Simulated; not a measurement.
# MnO (Manganosite): which magnetic order is lowest, part 2 of 2

A self-consistent run ends on one state, which hangs on the start. Several orders of MnO (Manganosite) are therefore started and their energies compared.

Plane-wave spin-polarised DFT; first run at PBEsol with U = 3.2 eV on Mn d; each input names its own settings.

So far, largest site moment (μB): step 2 (run 1 (ferro +)) 4.25; step 3 (start 2: antiferro q=(0,1/2,1/2) +−) 4.24; step 4 (order 3, typed as antiferro q=(0,0,1/2) +−) 4.20.

### 5. Start 4: antiferro q=(0,1/2,1/2) +−

Level of this step: PBEsol with U = 3.2 eV on Mn d; plane-wave spin-polarised DFT, collinear, default PAW files, self-consistent single point.

The density is converged from the given moments; the state reached depends on that start.

The same order again, its shells started from the orbital state of the lowest run.

The input, input.yaml:

```yaml
crystal:
  lattice:
    - [0.0, 2.223, 2.223]
    - [4.446, 0.0, 4.446]
    - [4.446, 2.223, 2.223]
  atoms:
    - { symbol: Mn, position: [0.0, 0.0, 0.0], spin: 4.5 }
    - { symbol: Mn, position: [0.0, 0.5, 0.0], spin: -4.5 }
    - { symbol: O, position: [0.5, 0.0, 0.5] }
    - { symbol: O, position: [0.5, 0.5, 0.5] }
magnetization:
  spin_polarized: true
kpoints:
  mp_grid: { grid: [10, 5, 10] }
hamiltonian:
  xc: pbesol
  hubbard:
    occupation_matrices:
      a0_more:
        matrix:
          - [0.9921, 0.0002, 0.0002, 0.0, -0.0005]
          - [0.0002, 0.9954, -0.0001, 0.0004, -0.0001]
          - [0.0002, -0.0001, 0.9954, -0.0004, -0.0001]
          - [0.0, 0.0004, -0.0004, 0.9921, 0.0]
          - [-0.0005, -0.0001, -0.0001, 0.0, 0.9954]
      a0_less:
        matrix:
          - [0.1051, -0.001, -0.001, 0.0, 0.002]
          - [-0.001, 0.0359, -0.0003, -0.0017, -0.0003]
          - [-0.001, -0.0003, 0.0359, 0.0017, -0.0003]
          - [0.0, -0.0017, 0.0017, 0.1051, 0.0]
          - [0.002, -0.0003, -0.0003, 0.0, 0.0359]
    sites:
      - { site: 0, l: d, u_eff: 3.2, starting_ns: [{ spin: up, occupation_matrix: a0_more }, { spin: down, occupation_matrix: a0_less }] }
      - { site: 1, l: d, u_eff: 3.2, starting_ns: [{ spin: up, occupation_matrix: a0_less }, { spin: down, occupation_matrix: a0_more }] }
scf:
  occupations: { method: fermi_dirac, width: 0.02 }
  lower_state_search: "off"
checkpoint:
  write: ground.run
  compress: false
  write_wavefunctions: false
  write_every: 100000
```

Launch:

```console
> dft run input.yaml --threads 2 --pin off --max-ram 5120MiB --backend cpu --events-out ev --progress --plain --runs-dir out
```

Numbers of over 12 decimals in the logs are rounded to 6 here.

Output:

```text
[...]
Crystal: 4 atoms, lattice volume = 43.942 Å³
Basis set: ecut = 420 eV, 855 PW (Γ), FFT grids on a1, a2−a3, −a1+a3
Bands: 31, of which v1, the nominal top of the filled ones, is band 21 counted from 1 (20 counted from 0)
Symmetry: 2 space group operations
k-points: 252 of 500
[...]
Starting moments: Σ|m| = 9 μB on 2 of 4 sites
[...]
Free energy (F): -8857.600404 eV
[...]
Internal energy: -8857.600404 eV  (E = F + TS)
E sigma→0 (E₀):  -8857.600404 eV
Entropy (-TS):   -0.000000 eV (-0.000 meV/atom)
Fermi energy:    13.056139 eV
[...]
--- Specified on-site occupations, and those of the state reported ---
  electrons in the specified blocks: 10.5766 specified, 10.5358 found
[...]
Occupation matrices written to <dir>
[key lines of the parts left out:]
SCF converged after 11 iterations
Magnetization: 0.0000 μB (21.0000 up, 21.0000 down)
```

Elapsed: 9.2 s, on 2 threads of Arm Neoverse V2, shared host; peak memory 0.72 GiB; 18 s of CPU time.

The run ends antiferromagnetic, with moments up to 4.24 μB, 28.0 meV an atom below the first run in free energy.

It ends on the same state as the earlier run of this order.

### 6. Start 5: ferro +

The same order again, its shells started from the orbital state of the lowest run.

input.yaml, as its differences from that of step 5:

```diff
@@ -3,8 +3,6 @@
     - [0.0, 2.223, 2.223]
-    - [4.446, 0.0, 4.446]
-    - [4.446, 2.223, 2.223]
+    - [2.223, 0.0, 2.223]
+    - [2.223, 2.223, 0.0]
   atoms:
     - { symbol: Mn, position: [0.0, 0.0, 0.0], spin: 4.5 }
-    - { symbol: Mn, position: [0.0, 0.5, 0.0], spin: -4.5 }
-    - { symbol: O, position: [0.5, 0.0, 0.5] }
     - { symbol: O, position: [0.5, 0.5, 0.5] }
@@ -13,3 +11,3 @@
 kpoints:
-  mp_grid: { grid: [10, 5, 10] }
+  mp_grid: { grid: [10, 10, 10] }
 hamiltonian:
@@ -34,3 +32,2 @@
       - { site: 0, l: d, u_eff: 3.2, starting_ns: [{ spin: up, occupation_matrix: a0_more }, { spin: down, occupation_matrix: a0_less }] }
-      - { site: 1, l: d, u_eff: 3.2, starting_ns: [{ spin: up, occupation_matrix: a0_less }, { spin: down, occupation_matrix: a0_more }] }
 scf:
```

Output:

```text
[...]
Crystal: 2 atoms, lattice volume = 21.971 Å³
Basis set: ecut = 420 eV, 411 PW (Γ)
Bands: 17, of which v1, the nominal top of the filled ones, is band 11 counted from 1 (10 counted from 0)
Symmetry: 4 space group operations
k-points: 282 of 1000
[...]
Starting moments: Σ|m| = 4.5 μB on 1 of 2 sites
[...]
Free energy (F): -4428.744152 eV
[...]
Internal energy: -4428.744068 eV  (E = F + TS)
E sigma→0 (E₀):  -4428.744110 eV
Entropy (-TS):   -0.000084 eV (-0.042 meV/atom)
Fermi energy:    12.845131 eV
[...]
--- Specified on-site occupations, and those of the state reported ---
  electrons in the specified blocks: 5.2883 specified, 5.2695 found
[...]
Occupation matrices written to <dir>
[key lines of the parts left out:]
SCF converged after 11 iterations
Magnetization: 5.0000 μB (13.0000 up, 8.0000 down)
```

Wall time 7.5 s (2 threads); peak memory 0.45 GiB; 14 s of CPU time.

The run ends ferromagnetic, with moments up to 4.25 μB.

It ends on the same state as the earlier run of this order.

### 7. The states side by side

Lowest of the starts tried; no proof of the ground state. Ranking, by row:

| typed order | final state | order kept | energy over the lowest (meV an atom) | energy (meV a magnetic atom) | largest moment (μB) | net moment (μB a cell) | atoms |
| --- | --- | --- | --- | --- | --- | --- | --- |
| antiferro q=(0,0,1/2) +- | antiferromagnetic | yes | 0 | 0 | 4.202 | 0 | 4 |
| antiferro q=(0,1/2,1/2) +- | antiferromagnetic | yes | 13.97 | 27.94 | 4.236 | 0 | 4 |
| ferro + | ferromagnetic | yes | 41.99 | 83.99 | 4.252 | 5 | 2 |

### 8. Against a Heisenberg model

Couplings from a run on the lowest state (constrained moments), for some of the shells:

| pair | distance (Å) | mean J (meV) | range within the shell (meV) |
| --- | --- | --- | --- |
| Mn–Mn | 3.14 | -3.59 | 0.34 |
| Mn–Mn | 4.45 | -2.95 | 0 |
| Mn–Mn | 5.45 | -0.00686 | 0.017 |
| Mn–Mn | 6.29 | -0.0856 | 0.011 |
| Mn–Mn | 7.03 | -0.0509 | 0.0093 |
| Mn–Mn | 7.70 | -0.00783 | 0 |
| Mn–Mn | 8.32 | -0.00122 | 0 |
| Mn–Mn | 8.89 | 0.00867 | 0 |

With E = −Σ J e·e over ordered pairs, summed pair by pair out to 9.43 Å, the orders cost (meV a magnetic atom):

| typed order | self-consistent | from the couplings |
| --- | --- | --- |
| antiferro q=(0,0,1/2) +- | 0.0 | 0.0 |
| antiferro q=(0,1/2,1/2) +- | 27.9 | 22.9 |
| ferro + | 84.0 | 82.4 |

### 9. Results

| Item | Value |
| --- | --- |
| lowest state found | antiferromagnetic (typed antiferro q=(0,0,1/2) +−) |
| largest site moment in that state | 4.20 μB |
| net moment a cell in that state | 0 μB |
| next state | antiferromagnetic, 27.9 meV a magnetic atom higher |

**Reading.** Of the runs that finished, the antiferromagnetic state from the start «antiferro q=(0,0,1/2) +−» lies lowest, with moments up to 4.20 μB, 28 meV a magnetic atom below the next, another antiferromagnetic state. The moments on Mn change by no more than 2 % between the orders, so they keep their size. The couplings rank the orders as the self-consistent runs do; the largest miss is 5.02 meV, on an order at 27.9 meV.

What this leaves open: Only the starts of this study were tried, which is no proof of the ground state: further patterns and wavevectors are not in the ranking. The cell is a database entry; whether it is the phase that this substance takes at low temperature was not checked, so the results belong to this structure alone. The program's own search for lower states was off in the run that this rests on. The orders may have ended in unlike orbital states under U, so the ranking may not be one of magnetic orders alone and the state may not be the lowest.

[Logs and program files are shortened in this print: banners, set-up blocks, solver, clock and traceback lines can be left out without a mark of their own.]

[Logs are printed without paths, hosts, clocks, repeated set-up lines and the standing remarks that a program may print on its own settings, such as how far it seeks lower states.]

[Hosts, paths, dates, database ids (printed as entryN), source tags and the programs' standing remarks are cut or masked in the printed files.]

[Where a cell is said to come from a database of computed structures, the database is the Materials Project.]
